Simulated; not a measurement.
# Trilayer T-CdI2: surface electronic structure, part 3 of 3

Aim: the bands that angle-resolved photoemission would see on trilayer T-CdI2, and the vacuum level. Spin–orbit coupling is left out of the bands unless a step names it.

DFT, PBEsol, plane-wave PAW, default files, scalar-relativistic.

So far, gap on the path (eV): step 2 (layer-resolved bands, DOS and potential) 2.33; step 3 (band structure, field along the normal (V/Å) 0.05) 2.31; step 4 (band structure, field along the normal (V/Å) 0.1) 2.25; step 5 (band structure, field along the normal (V/Å) 0.2) 2.07; step 6 (band structure, field along the normal (V/Å) 0.3) 1.85.

### 7. Field of 0.4 V/Å

A field of 0.4 V/Å is put across the sheets, as a gate would, with the atoms held; the dipole correction keeps the images out.

Contents of input.yaml:

```yaml
crystal:
  lattice:
    - [4.2440000002, 0.0, 0.0]
    - [-2.1220000001, 3.6754118138, 0.0]
    - [0.0, 0.0, 32.1365256]
  atoms:
    - { symbol: I, position: [0.3333333333, 0.6666666667, 0.752655919] }
    - { symbol: Cd, position: [0.0, 0.0, 0.7003761497] }
    - { symbol: I, position: [0.6666666667, 0.3333333333, 0.6483611291] }
    - { symbol: I, position: [0.3333333333, 0.6666666667, 0.5519090856] }
    - { symbol: Cd, position: [0.0, 0.0, 0.5] }
    - { symbol: I, position: [0.6666666667, 0.3333333333, 0.4480909144] }
    - { symbol: I, position: [0.3333333333, 0.6666666667, 0.3516388709] }
    - { symbol: Cd, position: [0.0, 0.0, 0.2996238503] }
    - { symbol: I, position: [0.6666666667, 0.3333333333, 0.247344081] }
kpoints:
  mp_grid: { grid: [6, 6, 1] }
  band_path:
    path:
      - [0.3333333333333, 0.3333333333333, 0.0]
      - [0.0, 0.0, 0.0]
      - [0.5, 0.0, 0.0]
      - [0.3333333333333, 0.3333333333333, 0.0]
    npoints: 16
scf:
  occupations: { method: fermi_dirac, width: 0.02 }
  n_extra_bands: 17
hamiltonian:
  xc: pbesol
  pseudopotentials: { kind: paw }
output:
  forces: true
  write_potential: true
  volumetric_format: []
  fatbands: true
efield:
  axis: 3
  dipole_correction: true
  amplitude: 0.4
```

Command:

```bash
$ dft run input.yaml --threads 4 --pin off --max-ram 11264MiB --backend cpu --events-out ev --progress --plain --runs-dir out
```

Numbers of over 12 decimals in the logs are rounded to 6 here.

Output:

```text
[...]
Crystal: 9 atoms, lattice volume = 501.280 Å³
Basis set: ecut = 420 eV, 9737 PW (Γ), exchange–correlation on 60×60×432 points (8 copies of the dense FFT grid, shifted against one another)
Bands: 98, of which v1, the nominal top of the filled ones, is band 81 counted from 1 (80 counted from 0)
Symmetry: 6 space group operations
k-points: 7 of 36 (time reversal used)
[...]
SCF iter   9: F=-69150.993864 eV  HF=-69150.993864 eV  |F-HF|=5.18e-8  |Δ(HF+E_count)|=   1.22e-7  Δρ=3.11e-6  dr2=7.01e-8  ethr=6.17e-11  p=0.552 e·Å  D=1.99e-1 V/Å  ΔV_dip=-6.40 eV  dr2_dipole=5.90e-10  V_vac-E_F(+/−)=7.41/2.50 eV  ⟨swp⟩=20.1  Hψ=6430  notcnv=0
SCF 1 converged in 9 iterations: F = -69150.993864 eV  dr2 = 7.01e-8
[...]
WARN: The input density's exchange-correlation potential varies sharply where the density is thin. Do not read a vacuum level from v_tot or v_xc, or from such a field of the output density. On a cell that repeats whose density bears no net charge and no dipole along the vacuum's axis use v_es (v_loc + v_h of the components); under efield.dipole_correction with no amplitude use v_es + v_field, which holds any external [...]
SCF converged after 9 iterations
Free energy (F): -69150.993864 eV
[...]
Internal energy: -69150.993864 eV  (E = F + TS)
E sigma→0 (E₀):  -69150.993864 eV
Fermi energy:    2.879132 eV
Dipole field:    D = 0.199272 V/Å  (p = 0.552034 e·Å, saw-weighted, corrected)
Work function:   not extracted (applied field tilts the vacuum); planar V_es + V_field profile in the machine report
[...]
--- Forces (eV/Å), atoms counted from 1 ---
  atom   1  I      0.00000000     0.00000000     0.00546923
  atom   2  Cd     0.00000000     0.00000000     0.18685664
  atom   3  I      0.00000000    -0.00000000    -0.03966926
  atom   4  I      0.00000000     0.00000000    -0.06493744
  atom   5  Cd     0.00000000     0.00000000     0.13390786
  atom   6  I      0.00000000    -0.00000000    -0.06875509
  atom   7  I     -0.00000000     0.00000000    -0.09419017
  atom   8  Cd     0.00000000     0.00000000     0.09209074
  atom   9  I     -0.00000000    -0.00000000    -0.15077632
  max |Σ_I F_I| component: 3.82e-6 eV/Å
--- Band table (eV; the first three rows and the last of 7) ---
  k-point 0: bands = [... 77 lower, 1.7142, 1.7142, 2.0540, 2.0540, 4.0120, 4.7156, 5.3315, 5.5438, ... 13 higher]
  k-point 1: bands = [... 77 lower, 1.3618, 1.5705, 1.8264, 2.0452, 4.5603, 5.0379, 5.5184, 6.1152, ... 13 higher]
  k-point 2: bands = [... 77 lower, 1.2519, 1.4400, 1.7172, 1.9438, 4.0033, 4.5280, 5.0391, 6.2740, ... 13 higher]
  k-point 6: bands = [... 77 lower, 1.0129, 1.0811, 1.6210, 1.7048, 4.1897, 4.7856, 5.4099, 7.1186, ... 13 higher]
```

Elapsed: 97 s, on 4 threads of Arm Neoverse V2, shared host; peak memory 2 GiB; 6.4 min of CPU time.

Numbers from this step:

```yaml
free_energy: -69150.9939 eV
fermi_energy: 2.879 eV
gap_on_the_k_mesh: 1.637 eV
gap_on_the_path: 1.631 eV
least_direct_gap_on_the_path: 1.806 eV
valence_top_on_path: 0.0062 eV
dipole_of_the_cell_along_the_normal: 0.552 e*A
```

The electronic bands at the labelled points (eV, zero at the valence-band maximum; v1 is the highest filled band, c1 the lowest empty one):

```tsv
point	v4	v3	v2	v1	c1	c2	c3	c4
K	-1.04	-0.97	-0.43	-0.35	2.14	2.73	3.36	5.07
halfway	-0.76	-0.68	-0.46	-0.14	2.51	2.93	3.41	4.55
Γ	-0.34	-0.34	0.00	0.00	1.96	2.66	3.28	3.49
halfway	-0.77	-0.55	-0.26	-0.06	2.29	2.81	3.35	4.16
M	-0.91	-0.68	-0.43	-0.17	1.64	2.13	2.56	4.11
halfway	-0.98	-0.89	-0.47	-0.32	2.06	2.53	2.99	4.80
K	-1.04	-0.97	-0.43	-0.35	2.14	2.73	3.36	5.07
```

The two runs compared:

```tsv
quantity	this run	base run	difference
gap on the path (eV)	1.6307	2.3280	-0.697
gap on the k-mesh (eV)	1.6368	2.3913	-0.755
```

One result that differs is the gap on the k-mesh, 1.64 eV against 2.39 eV.

### 8. What came out

| Property | Result |
| --- | --- |
| ionisation potential | 6.21 eV |
| electron affinity (Kohn–Sham) | 3.89 eV |
| Cd 4d centre of the filled part above −10 eV, from the plotted curve, middle | -7.31 eV |

The valence top of trilayer T-CdI2 lies 6.21 eV below the vacuum and the lowest empty level 3.89 eV. The gap on the path is indirect, from a point between K and Γ to a point between Γ and M. At 21.2 eV the valence spectrum has its highest listed peaks within 10.1 eV at 0.5 eV (I 5p), 3.7 eV (I 5p) and 7.4 eV (Cd 4d). At 1486.7 eV the valence spectrum has its highest listed peak within 13 eV at 7.4 eV (Cd 4d). The shell named is the one with most of the intensity, cross sections included, not always the one with most states there. In the main run, from 1486.7 eV towards hard X-rays the I 5s share grows by 22 points, as its cross section falls more slowly with photon energy than those of the shells it gains on. With a field of 0.4 V/Å along the normal, the gap on the path moves from 2.33 to 1.63 eV. The in-plane lattice is the parent's, not this functional's own, and band edges are sensitive to such strain. Where the k-mesh misses a band edge that the path finds, ionisation potential and affinity are moved to the path's edges (step: bands). Semilocal functionals put filled localised shells such as Cd 4d too near the top of the filled states. Spin–orbit coupling is left out, which matters for the heavy atoms here. The affinity uses the Kohn–Sham gap, which is too small, so the true affinity is lower and the true ionisation potential usually higher.

[Logs are printed without paths, hosts, clocks, repeated set-up lines and the standing remarks that a program may print on its own settings, such as how far it seeks lower states.]

[Hosts, paths, dates, database ids (printed as entryN), source tags and the programs' standing remarks are cut or masked in the printed files.]

[Maps of the electrostatic potential energy from the program leave out the sawtooth potential of an applied field or a dipole correction, so their vacuum need not be flat; work functions include it.]
